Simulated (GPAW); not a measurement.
**A GW run on SrTiO3 (Tausonite) in GPAW, with inputs changed**

What do changed inputs do to GW on SrTiO3 (Tausonite)?

Calculated with GPAW 26.7.0; PBE and many-body steps on it, plane waves.

**1. Starting point**

The structure is cubic, space group Pm-3m (No. 221). Conventional cell: a = 3.905 Å, b = 3.905 Å, c = 3.905 Å, α = 90.00°, β = 90.00°, γ = 90.00°. Nearest to Sr lie 12 O at 2.76 Å. Nearest to Ti lie 6 O at 1.95 Å. Nearest to O lie 2 Ti at 1.95 Å and 4 Sr at 2.76 Å. Farther neighbours and most contacts between anions are not listed.

Structure file:

```xyz
5
Lattice="3.9053 0.0000 0.0000 0.0000 3.9053 0.0000 0.0000 0.0000 3.9053" Properties=species:S:1:pos:R:3 pbc="T T T"
Sr    1.9526    1.9526    1.9526
Ti    0.0000    0.0000    0.0000
O     1.9526    0.0000    0.0000
O     0.0000    1.9526    0.0000
O     0.0000    0.0000    1.9526
```

The cell and positions come from the Crystallography Open Database and are kept as given unless a step says otherwise.

**2. Base**

This step: GPAW 26.7.0; G0W0 on PBE, plane waves, PAW.

Now the one-shot GW correction: screening in the RPA, then the self-energy of the levels asked for.

run.py

```python
import json
import numpy as np
from gpaw.mpi import world
from gpaw.response.g0w0 import G0W0

gw = G0W0('full.gpw',
    filename='gw',
    kpts=[0, 9],
    bands=(18, 22),
    ecut=175,
    nbands=313,
    integrate_gamma='WS',
    ppa=True)
gw.calculate()
res = {mode: {k: v for k, v in r.items() if k != 'sigma_eskwn'}
       for mode, r in gw.all_results.items()}

if world.rank == 0:
    with open('result.json', 'w') as f:
        json.dump(res, f, default=lambda x: x.tolist())
```

Run with:

```sh
$ mpirun -n 4 gpaw python run.py
```

Numbers of over 12 decimals in the logs are rounded to 6 here.

The program printed:

```text
Using integrator: PointIntegrator
FrequencyGridDescriptor(from 0.000+0.000j to 0.000+27.211j eV, 2 points)
Nonperiodic BCs:  [False False False]
Using integrator: PointIntegrator
FrequencyGridDescriptor(from 0.000+0.000j to 0.000+27.211j eV, 2 points)
Nonperiodic BCs:  [False False False]
  ___  _ _ _
 |   || | | |
 | | || | | |
 |__ ||_____|
 |___|

BZ k-points: Symmetries present (total): 48

  [... matrices ...]
64 k-points: 4 x 4 x 4 Monkhorst-Pack grid + [1/8,1/8,1/8]
10 k-points in the irreducible part of the Brillouin zone
       k-points in crystal coordinates                weights
   0:     0.00000000    0.00000000    0.00000000          1/64
   1:     0.25000000    0.00000000    0.00000000          6/64
   2:     0.25000000    0.25000000    0.00000000         12/64
   3:     0.25000000    0.25000000    0.25000000          8/64
   4:     0.50000000    0.00000000    0.00000000          3/64
   5:     0.50000000    0.25000000    0.00000000         12/64
   6:     0.50000000    0.25000000    0.25000000         12/64
   7:     0.50000000    0.50000000    0.00000000          3/64
   8:     0.50000000    0.50000000    0.25000000          6/64
   9:     0.50000000    0.50000000    0.50000000          1/64

Distributing spins, k-points and bands (1 x 2 x 4) over 4 processes
Number of blocks: 1

Quasi particle states:
k-points (IBZ indices): [0, 9]
Band range: (18, 22)
  [... matrices ...]
Computational parameters:
Plane wave cut-off: 175 eV
Number of bands: 313
Coulomb cutoff: None
Broadening: 0.1 eV

fxc modes: GW
Kernel: RPA
Using Godby-Needs plasmon-pole approximation:
  Fitting energy: i*E0, E0 = 1.000 Hartree
Summing all q:

Calculating screened Coulomb potential
No Coulomb truncation
FrequencyGridDescriptor(from 0.000+0.000j to 0.000+27.211j eV, 2 points)
Removing empty qpoint cache files...

Calculating chi0 body with:
    Ground state adapter containing:
    Number of spins: 1
    Number of kpoints: 64
    Number of irreducible kpoints: 10
    Number of completely occupied states: 20
    Number of partially occupied states: 20
    Occupied states memory: 4.21875 M / cpu

    Linear response parametrization:
    q_c: [0.0, 0.0, 0.0]
    Number of frequency points: 2
    Planewave cutoff: 175.0
    Number of bands: 313
    Number of planewaves: 305
    Broadening (eta): 1e-06
    comm.size: 4
    kncomm.size: 4
    blockcomm.size: 1

    Memory estimate of potentially large arrays:
        chi0_wGG: 2.838898 M / cpu
Integrating chi0 body.

Symmetries of q_c:
    Direct symmetries (Uq -> q): 48
    Indirect symmetries (TUq -> q): 0
In total 48 allowed symmetries.

  [... matrices ...]
10 groups of equivalent kpoints. 84.375% reduction.

Integral kind: response function
Integrating chi0 head and wings.

Symmetries of q_c:
    Direct symmetries (Uq -> q): 48
    Indirect symmetries (TUq -> q): 0
In total 48 allowed symmetries.

  [... matrices ...]
10 groups of equivalent kpoints. 84.375% reduction.

Integral kind: response function wings

Calculating chi0 body with:
    Ground state adapter containing:
    Number of spins: 1
    Number of kpoints: 64
    Number of irreducible kpoints: 10
    Number of completely occupied states: 20
    Number of partially occupied states: 20
    Occupied states memory: 4.21875 M / cpu

    Linear response parametrization:
[... the further q-points ...]

Results:
f:      Occupation numbers
eps:     KS-eigenvalues [eV]
vxc:     KS vxc [eV]
exx:     Exact exchange [eV]
sigma:   Self-energies [eV]
dsigma:  Self-energy derivatives
Z:       Renormalization factors
qp:      QP-energies [eV]

k-point 0 (0): (0.000, 0.000, 0.000)                GW
band       f     eps     vxc     exx   sigma  dsigma       Z      qp
                                                                   GW
  18   1.000   6.196 -21.536 -26.320   4.258  -0.310   0.763   5.795
  19   1.000   6.196 -21.536 -26.319   4.258  -0.310   0.763   5.795
  20   0.000   8.446 -20.286 -12.644  -5.654  -0.296   0.772   9.981
  21   0.000   8.446 -20.286 -12.644  -5.654  -0.296   0.772   9.981

k-point 1 (9): (0.500, 0.500, 0.500)                GW
band       f     eps     vxc     exx   sigma  dsigma       Z      qp
                                                                   GW
  18   1.000   6.545 -21.039 -26.052   4.469  -0.319   0.758   6.134
  19   1.000   6.545 -21.039 -26.052   4.469  -0.319   0.758   6.133
  20   0.000  11.051 -23.837 -14.502  -6.900  -0.407   0.711  12.782
  21   0.000  11.051 -23.837 -14.502  -6.900  -0.407   0.711  12.782
```

Elapsed: 3.7 min, on 4 MPI ranks of Intel Xeon Platinum 8559C (Emerald Rapids), shared host; peak memory 1.8 GiB.

This step gave:

```yaml
g0w0_gap_on_the_points_computed: 3.847 eV
least_direct_g0w0_gap_on_the_computed_points: 4.185 eV
z_at_the_valence_top: 0.7580
z_at_the_conduction_bottom: 0.7719
starting_gap_on_the_mesh: 1.901 eV
k_of_the_valence_top: 0.5, 0.5, 0.5
k_of_the_conduction_bottom: 0, 0, 0
```

The gap on the mesh goes from 1.90 eV to 3.85 eV, a correction of +1.95 eV.

**3. Treatment of q = 0**

Edit run.py of step 2 so:

```diff
@@ -11,3 +11,3 @@
     nbands=313,
-    integrate_gamma='WS',
+    integrate_gamma='sphere',
     ppa=True)
```

Run with:

```sh
$ mpirun -n 4 gpaw python run.py
```

The program printed:

```text
Using integrator: PointIntegrator
FrequencyGridDescriptor(from 0.000+0.000j to 0.000+27.211j eV, 2 points)
Nonperiodic BCs:  [False False False]
Using integrator: PointIntegrator
FrequencyGridDescriptor(from 0.000+0.000j to 0.000+27.211j eV, 2 points)
Nonperiodic BCs:  [False False False]
  ___  _ _ _
 |   || | | |
 | | || | | |
 |__ ||_____|
 |___|

BZ k-points: Symmetries present (total): 48

  [... matrices ...]
64 k-points: 4 x 4 x 4 Monkhorst-Pack grid + [1/8,1/8,1/8]
10 k-points in the irreducible part of the Brillouin zone
       k-points in crystal coordinates                weights
   0:     0.00000000    0.00000000    0.00000000          1/64
   1:     0.25000000    0.00000000    0.00000000          6/64
   2:     0.25000000    0.25000000    0.00000000         12/64
[...]
8:     0.50000000    0.50000000    0.25000000          6/64
   9:     0.50000000    0.50000000    0.50000000          1/64

Distributing spins, k-points and bands (1 x 2 x 4) over 4 processes
Number of blocks: 1

Quasi particle states:
k-points (IBZ indices): [0, 9]
Band range: (18, 22)
  [... matrices ...]
Computational parameters:
Plane wave cut-off: 175 eV
Number of bands: 313
Coulomb cutoff: None
Broadening: 0.1 eV

fxc modes: GW
Kernel: RPA
Using Godby-Needs plasmon-pole approximation:
  Fitting energy: i*E0, E0 = 1.000 Hartree
Summing all q:

Calculating screened Coulomb potential
No Coulomb truncation
FrequencyGridDescriptor(from 0.000+0.000j to 0.000+27.211j eV, 2 points)
Removing empty qpoint cache files...

Calculating chi0 body with:
    Ground state adapter containing:
    Number of spins: 1
    Number of kpoints: 64
    Number of irreducible kpoints: 10
    Number of completely occupied states: 20
    Number of partially occupied states: 20
[...]
Number of frequency points: 2
    Planewave cutoff: 175.0
    Number of bands: 313
    Number of planewaves: 305
    Broadening (eta): 1e-06
    comm.size: 4
    kncomm.size: 4
    blockcomm.size: 1

    Memory estimate of potentially large arrays:
        chi0_wGG: 2.838898 M / cpu
Integrating chi0 body.

Symmetries of q_c:
    Direct symmetries (Uq -> q): 48
    Indirect symmetries (TUq -> q): 0
In total 48 allowed symmetries.

  [... matrices ...]
10 groups of equivalent kpoints. 84.375% reduction.

Integral kind: response function
Integrating chi0 head and wings.

Symmetries of q_c:
    Direct symmetries (Uq -> q): 48
    Indirect symmetries (TUq -> q): 0
In total 48 allowed symmetries.

  [... matrices ...]
10 groups of equivalent kpoints. 84.375% reduction.

Integral kind: response function wings

Calculating chi0 body with:
    Ground state adapter containing:
    Number of spins: 1
    Number of kpoints: 64
    Number of irreducible kpoints: 10
    Number of completely occupied states: 20
    Number of partially occupied states: 20
    Occupied states memory: 4.21875 M / cpu

    Linear response parametrization:
[... the further q-points ...]

Results:
f:      Occupation numbers
eps:     KS-eigenvalues [eV]
vxc:     KS vxc [eV]
exx:     Exact exchange [eV]
sigma:   Self-energies [eV]
dsigma:  Self-energy derivatives
Z:       Renormalization factors
qp:      QP-energies [eV]

k-point 0 (0): (0.000, 0.000, 0.000)                GW
band       f     eps     vxc     exx   sigma  dsigma       Z      qp
                                                                   GW
  18   1.000   6.196 -21.536 -26.320   4.169  -0.305   0.766   5.725
  19   1.000   6.196 -21.536 -26.319   4.169  -0.305   0.766   5.725
  20   0.000   8.446 -20.286 -12.644  -5.566  -0.291   0.775  10.055
[...]
k-point 1 (9): (0.500, 0.500, 0.500)                GW
band       f     eps     vxc     exx   sigma  dsigma       Z      qp
                                                                   GW
[...]
20   0.000  11.051 -23.837 -14.502  -6.769  -0.401   0.714  12.882
  21   0.000  11.051 -23.837 -14.502  -6.769  -0.401   0.714  12.882
```

Run time: 3.3 min. Hardware: 4 MPI ranks; peak memory 1.7 GiB; 13 min of CPU time.

Numbers from this step:

* G0W0 gap on the points computed: 4.008 eV
* least direct G0W0 gap on the computed points: 4.330 eV
* Z at the valence top: 0.7609
* Z at the conduction bottom: 0.7748
* starting gap on the mesh: 1.901 eV
* k of the valence top: 0.5, 0.5, 0.5
* k of the conduction bottom: 0, 0, 0

Against G0W0 in GPAW (4×4×4 mesh, 313 bands, screening to 175 eV, Godby-Needs plasmon pole), the gap moves by +0.161 eV.

**4. Fewer bands**

Edit run.py of step 3 so:

```diff
@@ -10,4 +10,4 @@
     ecut=175,
-    nbands=313,
-    integrate_gamma='sphere',
+    nbands=40,
+    integrate_gamma='WS',
     ppa=True)
```

Run with:

```sh
$ mpirun -n 4 gpaw python run.py
```

The program printed:

```text
Using integrator: PointIntegrator
FrequencyGridDescriptor(from 0.000+0.000j to 0.000+27.211j eV, 2 points)
Nonperiodic BCs:  [False False False]
Using integrator: PointIntegrator
FrequencyGridDescriptor(from 0.000+0.000j to 0.000+27.211j eV, 2 points)
Nonperiodic BCs:  [False False False]
  ___  _ _ _
 |   || | | |
 | | || | | |
 |__ ||_____|
 |___|

BZ k-points: Symmetries present (total): 48

  [... matrices ...]
64 k-points: 4 x 4 x 4 Monkhorst-Pack grid + [1/8,1/8,1/8]
10 k-points in the irreducible part of the Brillouin zone
       k-points in crystal coordinates                weights
   0:     0.00000000    0.00000000    0.00000000          1/64
   1:     0.25000000    0.00000000    0.00000000          6/64
   2:     0.25000000    0.25000000    0.00000000         12/64
[...]
8:     0.50000000    0.50000000    0.25000000          6/64
   9:     0.50000000    0.50000000    0.50000000          1/64

Distributing spins, k-points and bands (1 x 2 x 4) over 4 processes
Number of blocks: 1

Quasi particle states:
k-points (IBZ indices): [0, 9]
Band range: (18, 22)
  [... matrices ...]
Computational parameters:
Plane wave cut-off: 175 eV
Number of bands: 40
Coulomb cutoff: None
Broadening: 0.1 eV

fxc modes: GW
Kernel: RPA
Using Godby-Needs plasmon-pole approximation:
  Fitting energy: i*E0, E0 = 1.000 Hartree
Summing all q:

Calculating screened Coulomb potential
No Coulomb truncation
FrequencyGridDescriptor(from 0.000+0.000j to 0.000+27.211j eV, 2 points)
Removing empty qpoint cache files...

Calculating chi0 body with:
    Ground state adapter containing:
    Number of spins: 1
    Number of kpoints: 64
    Number of irreducible kpoints: 10
    Number of completely occupied states: 20
    Number of partially occupied states: 20
[...]
Number of frequency points: 2
    Planewave cutoff: 175.0
    Number of bands: 40
    Number of planewaves: 305
    Broadening (eta): 1e-06
    comm.size: 4
    kncomm.size: 4
    blockcomm.size: 1

    Memory estimate of potentially large arrays:
        chi0_wGG: 2.838898 M / cpu
Integrating chi0 body.

Symmetries of q_c:
    Direct symmetries (Uq -> q): 48
    Indirect symmetries (TUq -> q): 0
In total 48 allowed symmetries.

  [... matrices ...]
10 groups of equivalent kpoints. 84.375% reduction.

Integral kind: response function
Integrating chi0 head and wings.

Symmetries of q_c:
    Direct symmetries (Uq -> q): 48
    Indirect symmetries (TUq -> q): 0
In total 48 allowed symmetries.

  [... matrices ...]
10 groups of equivalent kpoints. 84.375% reduction.

Integral kind: response function wings

Calculating chi0 body with:
    Ground state adapter containing:
    Number of spins: 1
    Number of kpoints: 64
    Number of irreducible kpoints: 10
    Number of completely occupied states: 20
    Number of partially occupied states: 20
    Occupied states memory: 4.21875 M / cpu

    Linear response parametrization:
[... the further q-points ...]

Results:
f:      Occupation numbers
eps:     KS-eigenvalues [eV]
vxc:     KS vxc [eV]
exx:     Exact exchange [eV]
sigma:   Self-energies [eV]
dsigma:  Self-energy derivatives
Z:       Renormalization factors
qp:      QP-energies [eV]

k-point 0 (0): (0.000, 0.000, 0.000)                GW
band       f     eps     vxc     exx   sigma  dsigma       Z      qp
                                                                   GW
  18   1.000   6.196 -21.536 -26.320   5.421  -0.327   0.754   6.677
  19   1.000   6.196 -21.536 -26.319   5.421  -0.327   0.754   6.677
  20   0.000   8.446 -20.286 -12.644  -4.629  -0.303   0.767  10.759
[...]
k-point 1 (9): (0.500, 0.500, 0.500)                GW
band       f     eps     vxc     exx   sigma  dsigma       Z      qp
                                                                   GW
[...]
20   0.000  11.051 -23.837 -14.502  -5.782  -0.406   0.711  13.578
  21   0.000  11.051 -23.837 -14.502  -5.787  -0.406   0.711  13.575
```

Wall time 31 s (4 MPI ranks); peak memory 1.7 GiB.

This step gave:

```
G0W0 gap on the points computed              : 3.706 eV
least direct G0W0 gap on the computed points : 4.082 eV
Z at the valence top                         : 0.7479
Z at the conduction bottom                   : 0.7674
starting gap on the mesh                     : 1.901 eV
k of the valence top                         : 0.5, 0.5, 0.5
k of the conduction bottom                   : 0, 0, 0
```

[end of part 1 of 2]

[Paths, hosts, dates, memory and timing lines, banners, echoed tables and standing remarks are left out of the program output.]

[Logs are printed without paths, hosts, clocks, repeated set-up lines and the standing remarks that a program may print on its own settings, such as how far it seeks lower states.]

[Runs of the session that timed out or met a known fault of the program may be left out.]

[Hosts, paths, dates, database ids (printed as entryN), source tags and the programs' standing remarks are cut or masked in the printed files.]
